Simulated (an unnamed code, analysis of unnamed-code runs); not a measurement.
# H_F in NaF (Fm-3m), charge −1

One charge state (−1) of a hydrogen on a lattice site in NaF (Fm-3m), run in a cell of 64 host atoms with 1 F taken out and 1 H put in.

Program: the unnamed code. Level of theory: plane-wave PAW DFT, PBEsol; relaxation and single points of a defect supercell at fixed charge in a uniform background. Results are calculated unless marked as measured.

## (1) The structure

The cell holds 64 atoms: 32 Na, 31 F and 1 H. Cell: a = 9.260 Å, b = 9.260 Å, c = 9.260 Å, α = 90.0°, β = 90.0°, γ = 90.0°. It derives from NaF (space group Fm-3m). Nearest the centre at fractional (0.250, 0.500, 0.500): H31 at 0.00 Å, Na12 at 2.31 Å, Na19 at 2.31 Å, Na25 at 2.31 Å, Na57 at 2.31 Å, Na28 at 2.32 Å, Na27 at 2.32 Å, F14 at 3.27 Å. The cell carries charge −1.

Coordinates:

```xyz
64
Lattice="9.2600 0.0000 0.0000 0.0000 9.2600 0.0000 0.0000 0.0000 9.2600" Properties=species:S:1:pos:R:3 pbc="T T T"
Na    0.0000    0.0000    0.0000
Na    0.0000    2.3150    2.3150
Na    2.3150    0.0000    2.3150
Na    2.3150    2.3150    0.0000
F     0.0000    0.0000    2.3150
F     0.0000    2.3150    0.0000
F     2.3150    0.0000    0.0000
F     2.3150    2.3150    2.3150
Na    0.0000    0.0000    4.6300
Na    0.0000    2.3150    6.9450
Na    2.3150    0.0000    6.9450
Na    2.3150    2.3150    4.6300
F     0.0000    0.0000    6.9450
F     0.0000    2.3150    4.6300
F     2.3150    0.0000    4.6300
F     2.3150    2.3150    6.9450
Na    0.0000    4.6300    0.0000
Na    0.0000    6.9450    2.3150
Na    2.3150    4.6300    2.3150
Na    2.3150    6.9450    0.0000
F     0.0000    4.6300    2.3150
F     0.0000    6.9450    0.0000
F     2.3150    4.6300    0.0000
F     2.3150    6.9450    2.3150
Na    0.0000    4.6300    4.6300
Na    0.0000    6.9450    6.9450
Na    2.3150    4.6300    6.9450
Na    2.3150    6.9450    4.6300
F     0.0000    4.6300    6.9450
F     0.0000    6.9450    4.6300
H     2.3150    4.6300    4.6300
F     2.3150    6.9450    6.9450
Na    4.6300    0.0000    0.0000
Na    4.6300    2.3150    2.3150
Na    6.9450    0.0000    2.3150
Na    6.9450    2.3150    0.0000
F     4.6300    0.0000    2.3150
F     4.6300    2.3150    0.0000
F     6.9450    0.0000    0.0000
F     6.9450    2.3150    2.3150
Na    4.6300    0.0000    4.6300
Na    4.6300    2.3150    6.9450
Na    6.9450    0.0000    6.9450
Na    6.9450    2.3150    4.6300
F     4.6300    0.0000    6.9450
F     4.6300    2.3150    4.6300
F     6.9450    0.0000    4.6300
F     6.9450    2.3150    6.9450
Na    4.6300    4.6300    0.0000
Na    4.6300    6.9450    2.3150
Na    6.9450    4.6300    2.3150
Na    6.9450    6.9450    0.0000
F     4.6300    4.6300    2.3150
F     4.6300    6.9450    0.0000
F     6.9450    4.6300    0.0000
F     6.9450    6.9450    2.3150
Na    4.6300    4.6300    4.6300
Na    4.6300    6.9450    6.9450
Na    6.9450    4.6300    6.9450
Na    6.9450    6.9450    4.6300
F     4.6300    4.6300    6.9450
F     4.6300    6.9450    4.6300
F     6.9450    4.6300    4.6300
F     6.9450    6.9450    6.9450
```

Screening for the image-charge correction: ε∞ = 1.89, ε0 = 5.31, computed on the host (DFPT, PBEsol).

The cell's shortest repeat is 9.3 Å.

The total moment is held at 1 μB.

## (2) Geometry, PBEsol

Each atom starts 0.05 Å or so off its site in a random direction: a symmetric start keeps its symmetry, and would miss off-centre moves and Jahn–Teller distortions. Forces are taken at the zone centre alone. The cell holds 1 electron more than the neutral one, with a uniform background that keeps it neutral on the whole. The electron count is odd, so at least one spin is unpaired; this run locks the moment at 1 μB.

qm1_M1.relax_smeared/input.yaml reads:

```yaml
crystal:
  lattice:
    - [4.63, 0.0, 0.0]
    - [0.0, 4.63, 0.0]
    - [0.0, 0.0, 4.63]
  atoms:
    - { symbol: Na, position: [0.0, 0.0, 0.0] }
    - { symbol: Na, position: [0.0, 0.5, 0.5] }
    - { symbol: Na, position: [0.5, 0.0, 0.5] }
    - { symbol: Na, position: [0.5, 0.5, 0.0] }
    - { symbol: F, position: [0.0, 0.0, 0.5] }
    - { symbol: F, position: [0.0, 0.5, 0.0] }
    - { symbol: F, position: [0.5, 0.0, 0.0] }
    - { symbol: F, position: [0.5, 0.5, 0.5] }
  supercell: [2, 2, 2]
  defects: [{ substitution: { at: 30, symbol: H } }]
total_charge: -1
basis:
  ecutwfc: 420
  xc_grid: 2
hamiltonian:
  xc: pbesol
kpoints:
  mp_grid: { grid: [1, 1, 1] }
magnetization:
  spin_polarized: true
  initial_magnetization: 1
  spin_locking: { lock_magnetization: hard }
scf:
  occupations: { method: fermi_dirac, width: 0.01 }
  max_iter: 80
output:
  forces: true
  charged_corrections: { epsilon: 1.89, static_epsilon: 5.31 }
relax:
  f_tol: 0.01
  max_steps: 80
  random_displacement: { amplitude: 0.05, seed: 7074 }
checkpoint:
  write: "../qm1_M1.relax_smeared.run"
  compress: false
  write_wavefunctions: true
  write_every: 100000
```

Launch:

```console
$ dft run input.yaml --threads 8 --pin off --max-ram 14131MiB --backend cpu --events-out ev --progress --plain --runs-dir out
```

Numbers of over 12 decimals in the logs are rounded to 6 here.

What it wrote:

```text
[... repeated set-up lines and file paths are left out, and long positions are rounded to six places ...]
Engine: dft, aarch64-unknown-linux-gnu
Pseudopotentials: kind: paw
Pseudopotential: Na, paw, valence charge 9, recommended cutoff 420 eV (normal), Na.paw
Pseudopotential: F, paw, valence charge 7, recommended cutoff 420 eV (normal), F.paw
Pseudopotential: H, paw, valence charge 1, recommended cutoff 420 eV (normal), H.paw
Functional definition: PBEsol
  exchange = pbesol_x
  correlation = pbesol_c
Crystal: 64 atoms, lattice volume = 794.023 Å³
Basis set: ecut = 420 eV, 15515 PW (Γ), exchange–correlation on 128×128×128 points (8 copies of the dense FFT grid, shifted against one another)
Bands: 318, of which v1, the nominal top of the filled ones, is band 254 counted from 1 (253 counted from 0)
Symmetry: 1 space group operations
k-points: 1
Non-local potential: Na, projectors of the file, l = 0: 3, l = 1: 2, l = 2: 1
Non-local potential: F, projectors of the file, l = 0: 2, l = 1: 2, l = 2: 1
Non-local potential: H, projectors of the file, l = 0: 2, l = 1: 1
PAW form: soft (Blöchl's): semilocal exchange-correlation on the pseudo side does not see the compensation charge
PAW frozen core: Na, regenerated for the run's functional, and the local potential with it (the file was generated under x = pbe(κ = 0.804, μ = 0.219515), c = pbe(β = 0.066725))
PAW frozen core: F, regenerated for the run's functional, and the local potential with it (the file was generated under x = pbe(κ = 0.804, μ = 0.219515), c = pbe(β = 0.066725))
PAW one-centre angular grid: Na, 110 points (default); XC on 64 Gauss nodes
PAW one-centre angular grid: F, 110 points (default); XC on 64 Gauss nodes
PAW one-centre angular grid: H, 110 points (default); XC on 64 Gauss nodes
Initial density: superposition of atomic densities (chi_scale 0.1, normalization cell, long waves kept (reshape's long-wave potential 0.54 eV rms))
Starting moments: Σ|m| = 1 μB on 64 of 64 sites
Initial wavefunctions: pseudopotential atomic-orbital guess
Functional: x = pbesol(κ = 0.804, μ = 0.123457), c = pbesol(β = 0.046)
SCF iter   1: F=—  HF=-72223.287794 eV  |F-HF|=—  |Δ(HF+E_count)|=         —  Δρ=1.09e-1 (↑1.08e-1 ↓1.09e-1)  dr2=2.86e2  dr2_m=1.67e-2  M=1.000 μB ∫|m|=1.001 μB  β_m=0.30  ethr=3.10e-3  ⟨swp⟩=5.0  Hψ=2190  notcnv=0  defer=44
preconditioner: auto → Resta (q_TF=auto, 2.532 Å⁻¹)  ε∞=4.3  [insulator: Δε(μ)=0.769 eV  Ē_g=9.906 eV  σ=0.010 eV  W_gap=1.00  n_scr=202 (ndim 8)  ℏωp=18.1 eV  f_vac=0.000  D(μ)=0.00/eV (n_scr^D=0)  ε∞_Penn≈4.3]
spin=Collinear: Resta preconditioning applied to the charge; magnetization (m = ρ↑ − ρ↓) channel mixes plain (no charge-response kernel on spin).
SCF iter   2: F=—  HF=-72151.481581 eV  |F-HF|=—  |Δ(HF+E_count)|=    7.18e1  Δρ=4.16e-2 (↑4.07e-2 ↓4.16e-2)  dr2=5.14e1  dr2_m=9.84e-3  M=1.000 μB ∫|m|=1.009 μB  β_m=0.38  ethr=3.10e-3  ⟨swp⟩=3.0  Hψ=1200  notcnv=0  defer=116
SCF iter   3: F=—  HF=-72135.134665 eV  |F-HF|=—  |Δ(HF+E_count)|=    1.63e1  Δρ=1.76e-2 (↑1.68e-2 ↓1.76e-2)  dr2=1.06e1  dr2_m=3.07e-3  M=1.000 μB ∫|m|=1.016 μB  β_m=0.63  ethr=3.10e-3  ⟨swp⟩=2.0  Hψ=1188  notcnv=0  defer=116
SCF iter   4: F=—  HF=-72130.934490 eV  |F-HF|=—  |Δ(HF+E_count)|=    4.20e0  Δρ=4.82e-3 (↑4.65e-3 ↓4.82e-3)  dr2=6.77e-1  dr2_m=1.89e-4  M=1.000 μB ∫|m|=1.039 μB  β_m=0.70  ethr=2.10e-3  ⟨swp⟩=3.0  Hψ=1147  notcnv=0  defer=114
SCF iter   5: F=—  HF=-72130.878454 eV  |F-HF|=—  |Δ(HF+E_count)|=   5.60e-2  Δρ=1.80e-3 (↑1.76e-3 ↓1.80e-3)  dr2=7.55e-2  dr2_m=3.36e-5  M=1.000 μB ∫|m|=1.049 μB  β_m=0.78  ethr=1.34e-4  ⟨swp⟩=2.5  Hψ=922  notcnv=0  defer=114
SCF iter   6: F=—  HF=-72130.905417 eV  |F-HF|=—  |Δ(HF+E_count)|=   2.70e-2  Δρ=1.05e-3 (↑1.05e-3 ↓1.03e-3)  dr2=2.34e-2  dr2_m=4.58e-6  M=1.000 μB ∫|m|=1.051 μB  β_m=0.73  ethr=1.49e-5  ⟨swp⟩=3.0  Hψ=987  notcnv=0  defer=114
SCF iter   7: F=—  HF=-72130.906514 eV  |F-HF|=—  |Δ(HF+E_count)|=   1.10e-3  Δρ=1.65e-4 (↑1.64e-4 ↓1.65e-4)  dr2=1.01e-3  dr2_m=3.87e-7  M=1.000 μB ∫|m|=1.052 μB  β_m=0.87  ethr=4.61e-6  ⟨swp⟩=3.0  Hψ=985  notcnv=0  defer=114
SCF iter   8: F=—  HF=-72130.908305 eV  |F-HF|=—  |Δ(HF+E_count)|=   1.79e-3  Δρ=4.37e-5 (↑4.37e-5 ↓4.37e-5)  dr2=6.53e-5  dr2_m=2.42e-8  M=1.000 μB ∫|m|=1.052 μB  β_m=0.93  ethr=1.99e-7  ⟨swp⟩=2.0  Hψ=985  notcnv=0  defer=114
SCF iter   9: F=—  HF=-72130.908311 eV  |F-HF|=—  |Δ(HF+E_count)|=   6.61e-6  Δρ=4.31e-5 (↑4.31e-5 ↓4.30e-5)  dr2=3.49e-5  dr2_m=2.11e-9  M=1.000 μB ∫|m|=1.052 μB  β_m=0.77  ethr=1.29e-8  ⟨swp⟩=2.0  Hψ=1029  notcnv=0  defer=114
SCF iter  10: F=—  HF=-72130.908303 eV  |F-HF|=—  |Δ(HF+E_count)|=   8.08e-6  Δρ=9.44e-6 (↑9.44e-6 ↓9.32e-6)  dr2=2.56e-6  dr2_m=1.30e-9  M=1.000 μB ∫|m|=1.052 μB  β_m=0.85  ethr=6.88e-9  ⟨swp⟩=2.0  Hψ=959  notcnv=0  defer=114
SCF iter  11: F=-72130.908305 eV  HF=-72130.908305 eV  |F-HF|=2.08e-8  |Δ(HF+E_count)|=   2.02e-6  Δρ=2.69e-6 (↑2.69e-6 ↓2.69e-6)  dr2=1.93e-7  dr2_m=3.97e-11  M=1.000 μB ∫|m|=1.052 μB  ethr=4.93e-10  ⟨swp⟩=3.0  Hψ=1658  notcnv=0
SCF 1 converged in 11 iterations: F = -72130.908305 eV  dr2 = 1.93e-7
  greatest PAW one-centre occupation: 0.999 electrons in one spin orbital (limit 2), on the Na atom at site 51 (counted from 0), in its partial waves of l = 0
relax step   1: F+E_penalty+E_count = -72130.90830517 eV  Δ(F+E_penalty+E_count) = +0.000e0 eV  max|allowed force component| = 2.824e-1 eV/Å  Δτ_max = 0.0000 Å  (11 SCF iters, dr2 threshold 2.50e-6 eV, accepted)
[... the SCF cycles and remarks between the steps are left out from here to the last step ...]
relax step   2: F+E_penalty+E_count = -72131.08322978 eV  Δ(F+E_penalty+E_count) = -1.749e-1 eV  max|allowed force component| = 1.852e-1 eV/Å  Δτ_max = 0.1253 Å  (6 SCF iters, dr2 threshold 4.98e-6 eV, accepted)
relax step   3: F+E_penalty+E_count = -72131.22219418 eV  Δ(F+E_penalty+E_count) = -1.390e-1 eV  max|allowed force component| = 9.839e-3 eV/Å  Δτ_max = 0.0811 Å  (7 SCF iters, dr2 threshold 2.14e-6 eV, accepted)
iter 1 solved again at ethr=6.05e-11 eV; its pass at ethr=3.10e-3 eV (dr2=3.07e-7 eV) is discarded
SCF iter   1: F=—  HF=-72131.222194 eV  |F-HF|=—  |Δ(HF+E_count)|=         —  Δρ=3.75e-6 (↑3.75e-6 ↓3.68e-6)  dr2=3.10e-7  dr2_m=6.31e-10  M=1.000 μB ∫|m|=1.052 μB  β_m=0.30  ethr=6.05e-11  ⟨swp⟩=1.0  Hψ=1760  notcnv=0  defer=116
SCF iter   2: F=—  HF=-72131.222194 eV  |F-HF|=—  |Δ(HF+E_count)|=   3.53e-8  Δρ=2.25e-6 (↑2.25e-6 ↓2.18e-6)  dr2=1.33e-7  dr2_m=3.59e-10  M=1.000 μB ∫|m|=1.052 μB  β_m=0.51  ethr=6.05e-11  ⟨swp⟩=2.0  Hψ=558  notcnv=0  defer=116
SCF iter   3: F=-72131.222194 eV  HF=-72131.222194 eV  |F-HF|=1.88e-8  |Δ(HF+E_count)|=   8.99e-8  Δρ=7.66e-7 (↑7.66e-7 ↓7.53e-7)  dr2=2.22e-8  dr2_m=5.21e-11  M=1.000 μB ∫|m|=1.052 μB  ethr=1.97e-11  ⟨swp⟩=3.0  Hψ=1658  notcnv=0
SCF 4 converged in 3 iterations: F = -72131.222194 eV  dr2 = 2.22e-8
relax step   4: F+E_penalty+E_count = -72131.22219428 eV  Δ(F+E_penalty+E_count) = -1.032e-7 eV  max|allowed force component| = 9.752e-3 eV/Å  Δτ_max = 0.0000 Å  (3 SCF iters, accepted)
NSCF: frozen V_eff on 1 k-points
the band table was solved once a step of the walk had ended and its energy, with any forces and stress, was formed, with the checks that follow a solve (2325 applications of the Hamiltonian). They found nothing against the state; [...]
SCF converged after 3 iterations
Magnetization: 1.0000 μB (254.0000 up, 253.0000 down)
Absolute magnetization: 1.0580 μB (∫|ρ↑−ρ↓|, with the PAW one-centre terms)
Spin contamination: 0.0004 ħ² per cell (⟨S²⟩ above its minimum at these occupations)
Per-site moments (μB) at R_I (Å): [(0.00608863, 0.953781), (0.00500405, 0.954120), (0.00509797, 0.952966), [... 61 left out ...]
Free energy (F): -72131.222194 eV
Harris-Foulkes:  -72131.222194 eV  (|F-HF|=1.88e-8)
Internal energy: -72131.222194 eV  (E = F + TS)
E sigma→0 (E₀):  -72131.222194 eV
Fermi energy:    7.179415 (↑ 8.124923, ↓ 5.059460) eV
--- Per-component energies (eV) ---
  E_band       = -7448.735448
  E_kinetic    = 10327.652526
  E_local      = -54020.103096  (includes V_loc(G=0)·N_el)
  E_nonlocal   = 6003.564840
  E_hartree    = 19159.456606
  E_xc         = -3716.381039
  E_vxc        = -4798.355786  (∫ρ·V_xc dr)
  E_paw        = -14111.365984  (= ΣΔE_a)
  E_vpaw       = -3280.466177  (= ΣTr[D̂ρ^β])
  E_aug_tail   = 0.060006  (compensation charges beyond the density's cutoff)
  E_ewald      = -35777.171975
  E_core_change = 3.065922  (= ΣΔE_core)
  E_smearing   = -0.000000  (= −TS)
  E_closure    = 0.000000  (closes the sum)
  E_deformation_potential = -12.892100  (in the stress; not in F)
  Σ components = -72131.222194   (vs F -72131.222194, Δ=0.00e0)
--- Forces (eV/Å), atoms counted from 1 ---
  atom   1  Na     0.00315198     0.00282272     0.00001324
  atom   2  Na     0.00339622     0.00367368    -0.00023281
  [... 9 atoms left out ...]
  atom  12  Na    -0.00020644     0.00063621    -0.00224534
  [... 1 atom left out ...]
  atom  14  F     -0.00323107    -0.00885295     0.00369038
  [... 4 atoms left out ...]
  atom  19  Na    -0.00076437    -0.00115303     0.00190728
  [... 4 atoms left out ...]
  atom  24  F      0.00410586     0.00162457    -0.00417142
  atom  25  Na     0.00100393    -0.00044887     0.00104941
  [... 1 atom left out ...]
  atom  27  Na     0.00017287    -0.00048528    -0.00974830
  atom  28  Na     0.00087318    -0.00211160     0.00248071
  [... 1 atom left out ...]
  atom  30  F     -0.00270590     0.00872909     0.00077705
  atom  31  H     -0.00028834    -0.00676412    -0.00450758
  [... 25 atoms left out ...]
  atom  57  Na    -0.00434443     0.00298988    -0.00209767
  [... 7 atoms left out ...]
  max |Σ_I F_I| component: 5.24e-4 eV/Å
--- Charged-cell corrections in eV (Makov–Payne, q = -1.000 e, ε = 5.310) ---
  F (periodic)     = -72131.222194  (uncorrected; the corrections below are reported, never added to it)
  E_corr1          = +0.415452  (monopole, q²α_M/2εL)
  F Makov-Payne    = -72130.806742  (F + E_corr1; no measured alignment; for a localised charge, not one spread in a band: unchecked)
  no potential alignment in this run, which stands beside a crystal: run the host's input off dft write-host-input, and read the two finished runs by dft place-levels (neither reads a slab, a wire or a sheet, whose cell leaves a vacuum)
--- Band table (eV) ---
  k-point 0 ↑: bands = ["-45.9011", "-45.8975", "-45.8959", "-45.8949", [... 310 left out ...] "15.5154", "15.5344", "15.5405", "15.5408"]
  k-point 0 ↓: bands = ["-45.8989", "-45.8953", "-45.8938", "-45.8927", [... 310 left out ...] "15.6431", "15.6437", "15.6579", "15.6581"]
--- Relaxed structure (4 steps of the walk, 4 accepted, 0 SCFs on fresh bases) ---
  F+E_penalty+E_count = -72131.22219428 eV   max|allowed force component| = 9.752e-3 eV/Å
  atoms:
    - { symbol: Na, position: [-0.000360, -0.000737, 0.000132] }
    - { symbol: Na, position: [-0.000148, 0.249349, 0.250142] }
    [... 9 atoms left out ...]
    - { symbol: Na, position: [0.249893, 0.247535, 0.500267] }
    [... 1 atom left out ...]
    - { symbol: F, position: [0.000494, 0.250307, 0.500065] }
    [... 4 atoms left out ...]
    - { symbol: Na, position: [0.249915, 0.499612, 0.248174] }
    [... 4 atoms left out ...]
    - { symbol: F, position: [0.249701, 0.748969, 0.250772] }
    - { symbol: Na, position: [-0.002237, 0.499565, 0.500191] }
    [... 1 atom left out ...]
    - { symbol: Na, position: [0.249773, 0.499486, 0.752671] }
    - { symbol: Na, position: [0.249789, 0.751702, 0.500126] }
    [... 1 atom left out ...]
    - { symbol: F, position: [0.000334, 0.748762, 0.500064] }
    - { symbol: H, position: [0.249883, 0.499910, 0.500478] }
    [... 25 atoms left out ...]
    - { symbol: Na, position: [0.501980, 0.499454, 0.500311] }
    [... 7 atoms left out ...]
```

It took 18 s on 8 threads of Arm Neoverse V2, shared host; peak memory 1.7 GiB; 2.2 min of CPU time.

The steps of the relaxation:

```
step  energy less that of the first step (eV)  largest force component (eV/Å)
   1                                   0.0000                          0.2824
   2                                  -0.1749                          0.1852
   3                                  -0.3139                          0.0098
   4                                  -0.3139                          0.0098
```

The atoms that moved most (Å, from the sites as typed, ahead of the random displacement, the mean shift of all atoms taken out):

```
atom      dx      dy      dz  length
Na27  -0.001   0.000   0.023   0.023
Na28  -0.001   0.021  -0.001   0.021
Na57   0.020   0.000   0.001   0.020
Na25  -0.019   0.001   0.000   0.020
Na19   0.000   0.001  -0.019   0.019
Na12   0.000  -0.018   0.001   0.018
 F14   0.006   0.008  -0.001   0.010
  F8   0.001   0.008   0.005   0.009
```

The largest force component ends at 0.0098 eV/Å, within the tolerance of 0.01 eV/Å. The energy fell by 0.31 eV, counted from the randomly displaced start.

Neighbours of H31 at the end:

```
atom  distance (Å)
Na28         2.332
Na57         2.334
Na25         2.335
Na27         2.335
Na19         2.336
Na12         2.337
 F32         3.261
 F62         3.263
 F61         3.263
 F30         3.263
 F29         3.264
 F24         3.266
 F16         3.267
 F14         3.267
 F46         3.268
 F21         3.268
```

(Continued in part 2 of 2.)

[Logs are printed without paths, hosts, clocks, repeated set-up lines and the standing remarks that a program may print on its own settings, such as how far it seeks lower states.]

[Hosts, paths, dates, database ids (printed as entryN), source tags and the programs' standing remarks are cut or masked in the printed files.]

[A defect's name tells the site on which it was built; relaxed atoms can leave that site.]

[For some hosts the program warned that the k-mesh of the response run may be too coarse for force constants and the static dielectric constant; such warnings are not shown here.]
